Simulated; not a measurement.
# SnP (Fm-3m): from the cell to its phonons, part 2 of 2

Aim: the vibrations of SnP (Fm-3m), their spectra, and whether the structure is stable.

DFT PBEsol+D3(BJ), scalar-relativistic, plane waves, PAW.

So far. Step 3 (Relaxing to small forces for the phonons): The forces vanish by symmetry and the pressure is 0.000 GPa, within the tolerances set. The cell now holds 20.22 Å³/atom. The relaxed cell has a = 5.449 Å (conventional setting).

## 4. Zone-centre response

The zone centre comes first: it holds the modes that light can see, as far as symmetry allows. No field response is asked, since the mesh shows no gap.

Contents of input.yaml:

```yaml
crystal:
  lattice:
    - [0.0, 2.724397668, 2.724397668]
    - [2.724397668, 0.0, 2.724397668]
    - [2.724397668, 2.724397668, 0.0]
  atoms:
    - { symbol: Sn, position: [0.5, 0.5, 0.5] }
    - { symbol: P, position: [0.0, 0.0, 0.0] }
kpoints:
  mp_grid: { grid: [12, 12, 12] }
hamiltonian:
  xc: pbesol
  dispersion: d3bj
scf:
  occupations: { method: methfessel_paxton, width: 0.15 }
output:
  eigenvalues: true
phonons:
  method: dfpt
```

The run is started by

```sh
$ dft run input.yaml --threads 4 --pin off --max-ram 7168MiB --backend cpu --events-out ev --progress --plain --runs-dir out
```

Numbers of over 12 decimals in the logs are rounded to 6 here.

Output:

```text
[...]
Crystal: 2 atoms, lattice volume = 40.443 Å³
Basis set: ecut = 420 eV, 749 PW (Γ), exchange–correlation on 54×54×54 points (8 copies of the dense FFT grid, shifted against one another)
Bands: 14, of which v1, the nominal top of the filled ones, is band 10 counted from 1 (9 counted from 0)
Symmetry: 48 space group operations
k-points: 163 of 1728 (irreducible under 8 space group operations, time reversal used)
[...]
SCF iter   1: F=—  HF=-6690.741456 eV  |F-HF|=—  |Δ(HF+E_count)|=         —  Δρ=4.41e-3  dr2=1.20e-2  ethr=1.77e-3  ⟨swp⟩=5.6  Hψ=13517  notcnv=0
[...]
SCF iter   7: F=-6690.736491 eV  HF=-6690.736491 eV  |F-HF|=0.00e0  |Δ(HF+E_count)|=   1.67e-9  S|Δr|=    0.00e0  Δρ=1.32e-7  dr2=3.25e-12  ethr=1.00e-12  ⟨swp⟩=9.4  Hψ=16790  notcnv=0
SCF 1 converged in 7 iterations: F = -6690.736491 eV  dr2 = 3.25e-12
[...]
DFPT response loops at Γ: preconditioner auto → Kerker (q_TF=auto, 2.406 Å⁻¹) (partly filled bands, converged f_vac=0.000); β = 1.00, the filter's whole step (`scf.mixing.beta` (0.50) is not read by the response loops under this deck's `scf.mixing.preconditioner`; to damp them name `kerker` or `kerker_dos`, under which they read `scf.mixing.beta`, and type it under 1.00, their step now; both keys bind the ground state too); Broyden in place of MSR1
SCF converged after 7 iterations
[...]
Free energy (F): -6690.736491 eV
[...]
Internal energy: -6690.737211 eV  (E = F + TS)
E sigma→0 (E₀):  -6690.736671 eV
Entropy (-TS):   0.000720 eV (0.360 meV/atom)
Fermi energy:    11.193884 eV
[...]
--- Band table (eV; the first three rows and the last of 163) ---
  k-point 0: bands = [... 6 lower, 9.7257, 9.7257, 9.7257, 9.7864, 16.7419, 16.7419, 16.7419, 17.3723]
  k-point 1: bands = [... 6 lower, 8.3264, 9.7320, 9.7320, 10.9930, 16.1389, 16.3951, 16.3951, 17.1231]
  k-point 2: bands = [... 6 lower, 6.8162, 9.7618, 9.7618, 11.8766, 15.2540, 15.2540, 15.4029, 17.5199]
  k-point 162: bands = [... 6 lower, 3.7857, 5.6376, 5.6376, 12.0294, 13.6422, 16.7134, 16.7134, 20.8001]
--- Phonons (Γ-DFPT): 2 representative perturbations + reference, on 163 of 1728 k-points (Σ response iterations 5) ---
  k mesh reduced under 8 symmetry operations, with k and −k counted as one. Each operation leaves every solved perturbation unchanged. A smaller set is not used because it would not reduce the number of displacements times k-points to solve
  ASR residual: 8.394e-5 → 0.000e0 eV/Å²; symmetrization residual: 2.630e-6 eV/Å²
  pairwise dispersion correction: d3bj (s6 = 1.0, s8 = 2.9491, a1 = 0.4466, a2_bohr = 6.1742), with the weights of each atom's references fixed at the reference crystal's, and the forces and stress that the weights' published response gives there kept as a pressure on the atom's counted neighbours (hamiltonian.dispersion)
  ASR residual per site (eV/Å²): 5.26e-6 8.39e-5
  Γ frequencies (cm⁻¹): 0.00 0.00 0.00 158.80 158.80 158.80
  non-analytic LO–TO correction: not included (Born effective charges unavailable; polar crystals: no LO–TO splitting at Γ)
```

The job ended after 26 s (4 threads of Arm Neoverse N1, shared host; peak memory 0.58 GiB).

The column dr2 measures how far the density is from self-consistency, as an energy; F and HF (Harris–Foulkes) agree once it is small.

Numbers from this step:

```yaml
sum_rule_residual_before_enforcement: 8.39e-5 eV/Å²
point_group: m-3m
highest_optical_mode_at_the_zone_centre_no_lo_to_term: 158.8 cm⁻¹
lowest_optical_zone_centre_mode: 158.8 cm⁻¹
```

Patterns of degenerate modes are one choice out of their space. Modes at Γ, with each element's share of the kinetic energy:

| mode | frequency (cm⁻¹) | symmetry | Sn % | P % |
| --- | --- | --- | --- | --- |
| 1 | 0.0 | acoustic | 79 | 21 |
| 2 | 0.0 | acoustic | 79 | 21 |
| 3 | 0.0 | acoustic | 79 | 21 |
| 4 | 158.8 | T1u | 21 | 79 |
| 5 | 158.8 | T1u | 21 | 79 |
| 6 | 158.8 | T1u | 21 | 79 |

Displacements in mode 5 (158.8 cm⁻¹), the largest set to 1:
```
Sn1  0.00  0.00 -0.26
P2   0.00  0.00  1.00
```

Before it was imposed, the acoustic sum rule was missed by 8.4e-5 eV/Å². Small misses are needed for a sound result but don't prove that mesh and cutoff are converged. The lowest optical mode is real, 159 cm⁻¹.

## 5. Phonons on a q mesh

Stability and thermal properties need the whole zone. Linear response on a 4×4×4 q mesh gives force constants as far as a supercell of that size would.

input.yaml, as its differences from that of step 4:

```diff
@@ -19 +19,8 @@
   method: dfpt
+  qmesh: [4, 4, 4]
+  temperatures: { t_max: 1000, t_step: 50 }
+  qpath:
+    path:
+      - [[0.0, 0.0, 0.0], [0.5, 0.0, 0.5], [0.625, 0.25, 0.625]]
+      - [[0.375, 0.375, 0.75], [0.0, 0.0, 0.0], [0.5, 0.5, 0.5], [0.5, 0.25, 0.75], [0.5, 0.0, 0.5]]
+    npoints: 10
```

Output:

```text
[...]
Crystal: 2 atoms, lattice volume = 40.443 Å³
Basis set: ecut = 420 eV, 749 PW (Γ), exchange–correlation on 54×54×54 points (8 copies of the dense FFT grid, shifted against one another)
Bands: 14, of which v1, the nominal top of the filled ones, is band 10 counted from 1 (9 counted from 0)
Symmetry: 48 space group operations
k-points: 72 of 1728
[...]
SCF iter   1: F=—  HF=-6690.741470 eV  |F-HF|=—  |Δ(HF+E_count)|=         —  Δρ=4.40e-3  dr2=1.20e-2  ethr=1.77e-3  ⟨swp⟩=5.6  Hψ=5968  notcnv=0
[...]
SCF iter   7: F=-6690.736491 eV  HF=-6690.736491 eV  |F-HF|=2.73e-12  |Δ(HF+E_count)|=   1.77e-9  S|Δr|=    0.00e0  Δρ=1.32e-7  dr2=3.24e-12  ethr=1.00e-12  ⟨swp⟩=9.5  Hψ=7436  notcnv=0
SCF 1 converged in 7 iterations: F = -6690.736491 eV  dr2 = 3.24e-12
[...]
phonons: the bands overlap, so this run is a metal and interpolates without the dipole-dipole term. If the crystal is really an insulator or semiconductor, its LO-TO splitting is missing
NSCF: frozen V_eff on 72 k-points
[...]
DFPT response loops at q = (0, 0, 0) (fractional): preconditioner auto → Kerker (q_TF=auto, 2.406 Å⁻¹) (partly filled bands, converged f_vac=0.000); β = 1.00, the filter's whole step (`scf.mixing.beta` (0.50) is not read by the response loops under this deck's `scf.mixing.preconditioner`; to damp them name `kerker` or `kerker_dos`, under which they read `scf.mixing.beta`, and type it under 1.00, their step now; both keys bind the ground state too); Broyden in place of MSR1
[...]
SCF converged after 7 iterations
[...]
Free energy (F): -6690.736491 eV
[...]
Internal energy: -6690.737211 eV  (E = F + TS)
E sigma→0 (E₀):  -6690.736671 eV
Entropy (-TS):   0.000720 eV (0.360 meV/atom)
Fermi energy:    11.193884 eV
[...]
--- Band table (eV; the first three rows and the last of 72) ---
  k-point 0: bands = [... 6 lower, 9.7257, 9.7257, 9.7257, 9.7864, 16.7419, 16.7419, 16.7419, 17.3723]
  k-point 1: bands = [... 6 lower, 8.3264, 9.7320, 9.7320, 10.9930, 16.1389, 16.3951, 16.3951, 17.1231]
  k-point 2: bands = [... 6 lower, 6.8162, 9.7618, 9.7618, 11.8766, 15.2540, 15.2540, 15.4029, 17.5199]
  k-point 71: bands = [... 6 lower, 3.7857, 5.6376, 5.6376, 12.0294, 13.6422, 16.7134, 16.7134, 20.8001]
--- Phonons (Γ-DFPT): 2 representative perturbations + reference (Σ response iterations 5) ---
  ASR residual: 8.320e-5 → 0.000e0 eV/Å²; symmetrization residual: 2.196e-6 eV/Å²
[...]
ASR residual per site (eV/Å²): 6.41e-6 8.32e-5
  Γ frequencies (cm⁻¹): 0.00 0.00 0.00 158.80 158.80 158.80
--- Phonons (arbitrary-q DFPT): 8 irreducible q on the 4×4×4 mesh ---
  q = [0.0000, 0.0000, 0.0000] (star 1, of the zone-centre solve; hermiticity 1.93e-6, symmetrization 8.51e-12): -0.00 0.00 0.00 158.80 158.80 158.80
  q = [0.0000, 0.0000, 0.2500] (star 8, 2 solved perturbations on 936 of 1728 k-point pairs; hermiticity 6.68e-7, symmetrization 8.71e-13): 81.37 81.37 117.82 200.10 201.26 201.26
[...]
q = [0.0000, 0.2500, 0.2500] (star 6, 4 solved perturbations in 1608 linear systems a pass and spin channel, the states on 510 of 1728 k-point pairs; hermiticity 4.62e-7, symmetrization 4.41e-13): 54.39 54.39 131.64 206.83 206.83 260.07
[...]
sum rule: each row above includes the acoustic sum rule's correction from the zone centre's row sums; it moved no ω² by more than (0.85 cm⁻¹)²
  mesh force constants: q→R imaginary residual 4.30e-18; ASR residual 8.320e-5 → 0.000e0 eV/Å²; symmetrization residual 2.665e-15 eV/Å²
  interpolated dispersion: 62 rows × 6 modes
  density of states and harmonic sums: on the 20×20×20 q-mesh, interpolated from the force constants of a 4×4×4 supercell (no non-analytic term)
  largest difference from the sums on the solved wave vectors: F 1.27e-2 eV, S 1.67e-5 and C_V 4.03e-6 eV/K
  zero-point energy: 0.062798 eV/cell   skipped modes (ω ≤ 0): 3   left out of the sums: 6.25e-5 of the cell's modes: C_V's classical limit lies that fraction below 3 k_B per atom; for a crystal, a wire or a layer, F and S can be off by more, and a phonons.interpolated_qmesh denser along its periods is the remedy for the sampling
```

Wall time 6.5 min (4 threads); peak memory 2.4 GiB; 23 min of CPU time.

This step gave:

```yaml
sum_rule_residual_before_enforcement: 8.32e-5 eV/Å²
lowest_frequency_on_the_path: 0 cm⁻¹
highest_frequency_on_the_path_or_at_a_solved_wavevector: 278.4 cm⁻¹
mean_frequency: 168.8 cm⁻¹
debye_temperature_second_moment: 340 K
logarithmic_mean_frequency: 151.5 cm⁻¹
lowest_mode_on_the_q_mesh_acoustic_modes_at_gamma_apart: 54.39 cm⁻¹
zero_point_energy_per_atom: 31.4 meV
heat_capacity_at_300_k: 23.42 J/(mol atoms K)
vibrational_entropy_at_300_k: 33.70 J/(mol atoms K)
```

Frequencies (cm⁻¹) solved at each irreducible wavevector; negative means imaginary. Frequencies by wavevector, by row:

| q in reciprocal lattice units | star | mode 1 | mode 2 | mode 3 | mode 4 | mode 5 | mode 6 |
| --- | --- | --- | --- | --- | --- | --- | --- |
| 0 0 0 | 1 | 0 | 0 | 0 | 158.8 | 158.8 | 158.8 |
| 0 0 0.25 | 8 | 81.4 | 81.4 | 117.8 | 200.1 | 201.3 | 201.3 |
| 0 0 -0.5 | 4 | 118.9 | 118.9 | 175.3 | 240.3 | 240.3 | 263.4 |
| 0 0.25 0.25 | 6 | 54.4 | 54.4 | 131.6 | 206.8 | 206.8 | 260.1 |
| 0 0.25 -0.5 | 24 | 92.8 | 99.8 | 128.5 | 234.7 | 235.9 | 256.1 |
| 0 0.25 -0.25 | 12 | 75.4 | 115 | 151.7 | 238.5 | 247.5 | 255.1 |
| 0 -0.5 -0.5 | 3 | 62.9 | 62.9 | 91.1 | 216.3 | 216.3 | 278.4 |
| 0.25 -0.5 -0.25 | 6 | 82.7 | 82.7 | 126.5 | 235.1 | 250.7 | 250.7 |

Interpolated from a 4×4×4 q mesh. The phonon branches at the labelled points (cm⁻¹):

| point | branch 1 | branch 2 | branch 3 | branch 4 | branch 5 | branch 6 |
| --- | --- | --- | --- | --- | --- | --- |
| Γ | 0 | 0 | 0 | 159 | 159 | 159 |
| halfway | 54 | 54 | 132 | 207 | 207 | 260 |
| X | 63 | 63 | 91 | 216 | 216 | 278 |
| halfway | 73 | 80 | 88 | 220 | 222 | 270 |
| U | 82 | 94 | 115 | 234 | 236 | 256 |
| jump to K | 82 | 94 | 115 | 234 | 236 | 256 |
| halfway | 66 | 102 | 136 | 210 | 231 | 234 |
| Γ | 0 | 0 | 0 | 159 | 159 | 159 |
| halfway | 81 | 81 | 118 | 200 | 201 | 201 |
| L | 119 | 119 | 175 | 240 | 240 | 263 |
| halfway | 101 | 107 | 148 | 243 | 244 | 256 |
| W | 83 | 83 | 126 | 235 | 251 | 251 |
| halfway | 73 | 86 | 97 | 224 | 229 | 265 |
| X | 63 | 63 | 91 | 216 | 216 | 278 |

The phonon branches as a text plot (rows in cm⁻¹):

```
    273 |       ********                                      ***
    261 |      *        ***  **                 *******     **
    249 |                  *****               *      ******
    238 |    **          *** ****             ****************
    226 |        *     ***     **             *             ***
    215 |   *   * *****         **           *                 **
    203 |      *                            *
    191 |  * **                  ***       *
    180 |                           *     **     *
    168 | * *                     ****   **    ** ***
    157 |***                 **     *****     *      *
    145 |                   *  *                      **
    133 |      **          *    *            *          *
    122 |    **  *               *          *   ****     ***
    110 |         **     *******               *   ****     **
     99 |   *       *   * *     *          * **       ***
     87 |            ******      ***        *           *********
     75 |  *           **  *****  **      *                 ****
     64 |        ******         *   *      *                   **
     52 |    ****                *  *    **
     41 | * *                     **     *
     29 |  *                        **  *
     17 | *                          *  *
      6 |*                            **
         Γ           X  U|K            Γ         L        W     X
```

Tetrahedra on a 20×20×20 mesh, mean over bins of 5 cm-1. Interpolated from a 4×4×4 q mesh. Table of phonon density of states by wavenumber; read off at these points:

wavenumber (cm⁻¹), phonon density of states (1/cm⁻¹/cell) and a bar:
```
        2     0.0000 
       12     0.0001 
       22     0.0007 
       32     0.0016 #
       42     0.0030 #
       48     0.0041 #
       58     0.0102 ###
       68     0.0240 ########
       78     0.0361 ############
       82     0.0460 ###############
       88     0.0430 ##############
       98     0.0367 ############
      108     0.0391 #############
      118     0.0249 ########
      128     0.0182 ######
      132     0.0239 ########
      138     0.0236 ########
      142     0.0206 #######
      152     0.0154 #####
      162     0.0096 ###
      172     0.0060 ##
      182     0.0055 ##
      192     0.0070 ##
      202     0.0091 ###
      212     0.0129 ####
      222     0.0413 ##############
      232     0.0567 ###################
      238     0.0780 ##########################
      242     0.0907 ##############################
      248     0.0364 ############
      258     0.0658 ######################
      268     0.0106 ####
      278     0.0020 #
```

The partial phonon density of states has structure finer than the step of the table below, so its rows give means over 10 cm⁻¹, whole bins alone (the curve runs from -10 to 297 cm⁻¹). Peaks (cm⁻¹: height): P 240.7: 0.0882, 256.1: 0.0666; Sn 86.4: 0.0413, 99.9: 0.0397, 109.6: 0.0407, 134.6: 0.0248.

Phonopy on the run's constants, 17x17x17 mesh, Gaussian sigma 2.2 cm-1. Interpolated from a 4×4×4 q mesh. Table of partial phonon density of states by wavenumber; means over each step; values in 1/cm⁻¹/cell:

| wavenumber (cm⁻¹) | P | Sn |
| --- | --- | --- |
| 0 | 1.1e-5 | 4.5e-5 |
| 10 | 2.6e-5 | 1.0e-4 |
| 20 | 1.4e-4 | 5.4e-4 |
| 30 | 3.1e-4 | 0.00129 |
| 40 | 4.3e-4 | 0.00206 |
| 50 | 7.8e-4 | 0.00453 |
| 60 | 0.00171 | 0.0134 |
| 70 | 0.00253 | 0.0235 |
| 80 | 0.00336 | 0.0366 |
| 90 | 0.00284 | 0.0373 |
| 100 | 0.00192 | 0.0352 |
| 110 | 0.00112 | 0.0386 |
| 120 | 6.0e-4 | 0.0207 |
| 130 | 5.4e-4 | 0.0199 |
| 140 | 4.9e-4 | 0.0214 |
| 150 | 3.5e-4 | 0.0166 |
| 160 | 0.00215 | 0.00822 |
| 170 | 0.00362 | 0.00374 |
| 180 | 0.00401 | 8.7e-4 |
| 190 | 0.00661 | 9.8e-4 |
| 200 | 0.00641 | 7.9e-4 |
| 210 | 0.0114 | 0.00119 |
| 220 | 0.0294 | 0.00266 |
| 230 | 0.0483 | 0.00328 |
| 240 | 0.0760 | 0.00292 |
| 250 | 0.0462 | 0.00175 |
| 260 | 0.0388 | 0.00128 |
| 270 | 0.00871 | 3.9e-4 |
| 280 | 0.00140 | 8.2e-5 |
| 290 | 0 | 0 |

Second derivatives of the energy by pair, one row for each kind of neighbour of each atom listed. Each entry sums the pair over the periodic images of the supercell that the q mesh stands for, and in a polar crystal it holds the long-range dipole part too. Force constants by pair, by row:

| atom | neighbour | distance (Å) | third of the trace (eV/Å²) | along the pair's line (eV/Å²) |
| --- | --- | --- | --- | --- |
| Sn1 | itself | 0 | 6.005 | – |
| Sn1 | P | 2.724 | -0.5214 | -1.581 |
| Sn1 | Sn | 3.853 | -0.116 | -0.7364 |
| Sn1 | P | 4.719 | 0.0036 | -0.0044 |
| Sn1 | Sn | 5.449 | -0.4019 | -0.9768 |
| Sn1 | P | 6.092 | 0.0444 | 0.072 |
| Sn1 | Sn | 6.673 | -0.0035 | -2.00e-4 |
| P2 | itself | 0 | 6.084 | – |
| P2 | Sn | 2.724 | -0.5214 | -1.581 |
| P2 | P | 3.853 | -0.2266 | -0.4139 |
| P2 | Sn | 4.719 | 0.0036 | -0.0044 |
| P2 | P | 5.449 | -0.1706 | -0.3915 |
| P2 | Sn | 6.092 | 0.0444 | 0.072 |
| P2 | P | 6.673 | -0.0247 | -0.021 |

Harmonic thermodynamic functions per atom, from the density of states. Interpolated from a 4×4×4 q mesh. Thermodynamic functions, by row:

| T (K) | F_vib (meV/atom) | S (J/mol-atom/K) | C_V (J/mol-atom/K) |
| --- | --- | --- | --- |
| 0 | 31.4 | 0 | 0 |
| 50 | 30.88 | 3.478 | 7.206 |
| 100 | 27.07 | 11.3 | 15.57 |
| 200 | 8.09 | 24.5 | 21.75 |
| 300 | -22.33 | 33.7 | 23.42 |
| 400 | -60.96 | 40.54 | 24.07 |
| 500 | -105.9 | 45.95 | 24.38 |
| 600 | -155.9 | 50.41 | 24.55 |
| 700 | -210.1 | 54.2 | 24.65 |
| 800 | -268.1 | 57.49 | 24.72 |
| 900 | -329.2 | 60.41 | 24.77 |
| 1000 | -393.2 | 63.02 | 24.8 |

Harmonic mean-square displacement, third of the trace. Interpolated from a 4×4×4 q mesh. Mean square displacements, by row:

| T (K) | Sn1 U_eq (Å²) | P2 U_eq (Å²) |
| --- | --- | --- |
| 0 | 0.00146 | 0.0026 |
| 100 | 0.00276 | 0.00335 |
| 300 | 0.0074 | 0.00712 |
| 600 | 0.01464 | 0.0136 |

Symmetry leaves 8 wavevectors to solve. The lowest mode among them, the acoustic zeros apart, lies at q = (0, 0.25, 0.25) and is real, 54.4 cm⁻¹.

## 6. Isotope substitution

An isotope changes the mass and not the force constants, so no new electronic calculation is needed; the shifts show which modes move this element.

The same force constants with the mass of Sn changed from 118.710 to 123.905 u (phonopy, no LO-TO term). Both lists are sorted by frequency; levels can cross, so a row need not hold one and the same mode. Modes under 3 cm⁻¹ are left out. Isotope shifts, by row:

| q | rank | natural mass (cm⁻¹) | changed mass (cm⁻¹) |
| --- | --- | --- | --- |
| 0 0 0 | 4 | 158.8 | 158.1 |
| 0 0 0 | 5 | 158.8 | 158.1 |
| 0 0 0 | 6 | 158.8 | 158.1 |
| 0 0 0.25 | 1 | 81.37 | 79.79 |
| 0 0 0.25 | 2 | 81.37 | 79.79 |
| 0 0 0.25 | 3 | 117.8 | 115.6 |
| 0 0 0.25 | 4 | 200.1 | 199.6 |
| 0 0 0.25 | 5 | 201.3 | 200.9 |
| 0 0 0.25 | 6 | 201.3 | 200.9 |
| 0 0 -0.5 | 1 | 118.9 | 116.4 |
| 0 0 -0.5 | 2 | 118.9 | 116.4 |
| 0 0 -0.5 | 3 | 175.3 | 171.6 |
| 0 0 -0.5 | 4 | 240.3 | 240.3 |
| 0 0 -0.5 | 5 | 240.3 | 240.3 |
| 0 0 -0.5 | 6 | 263.4 | 263.4 |
| 0 0.25 0.25 | 1 | 54.39 | 53.36 |
| 0 0.25 0.25 | 2 | 54.39 | 53.36 |
| 0 0.25 0.25 | 3 | 131.6 | 128.9 |
| 0 0.25 0.25 | 4 | 206.8 | 206.3 |
| 0 0.25 0.25 | 5 | 206.8 | 206.3 |
| 0 0.25 0.25 | 6 | 260.1 | 260 |

A mode of this element alone would shift by -2.12 %. The highest zone-centre frequency without the field goes from 158.8 to 158.1 cm⁻¹ (-0.4 %). The product of the frequency ratios over all optical modes at Γ is 0.987; the product rule, (m/m′)^(3k/2) (M′/M)^(3/2) with k = 1 such atoms and M the mass of the cell, gives 0.987.

## 7. Outcome

```
space group after relaxation (within 0.01 Å)            : Fm-3m
volume per atom                                         : 20.2 Å³
electronic character                                    : no gap on this mesh
highest optical mode at the zone centre (no LO-TO term) : 159 cm⁻¹
lowest optical zone-centre mode                         : 159 cm⁻¹
lowest mode on the q mesh (acoustic modes at Γ apart)   : 54.4 cm⁻¹
highest frequency on the path or at a solved wavevector : 278 cm⁻¹
zero-point energy per atom                              : 31.4 meV
heat capacity at 300 K                                  : 23.4 J/(mol atoms K)
vibrational entropy at 300 K                            : 33.7 J/(mol atoms K)
Debye temperature (second moment)                       : 340 K
imaginary modes on the 4×4×4 q mesh                     : none
```

**Reading.** The structure is a minimum as far as tested: no mode is imaginary at the 8 irreducible wavevectors of the 4×4×4 mesh, and the softest away from the acoustic zeros lies at 54 cm⁻¹. The optical modes at Γ form one degenerate level at 159 cm⁻¹. The highest mode in this list at Γ, 158.8 cm⁻¹, is mostly motion of P (79 % of the kinetic energy). With no gap, or one that is small against the smearing, the frequencies hang on the k mesh and the smearing, most of all near Kohn anomalies. The phonon runs are without spin polarisation, although the cell has an odd electron count. Spin-orbit coupling is left out, which can matter for the heavy elements here. A phonon run warned that its eigensolver left some bands unconverged in a pass. In the phonons the program treats the change of the C6 weights of the dispersion term with coordination only in part. These are harmonic frequencies at zero temperature: anharmonic shifts, linewidths and thermal expansion are left out.

[Logs are printed without paths, hosts, clocks, repeated set-up lines and the standing remarks that a program may print on its own settings, such as how far it seeks lower states.]

[Hosts, paths, dates, database ids (printed as entryN), source tags and the programs' standing remarks are cut or masked in the printed files.]
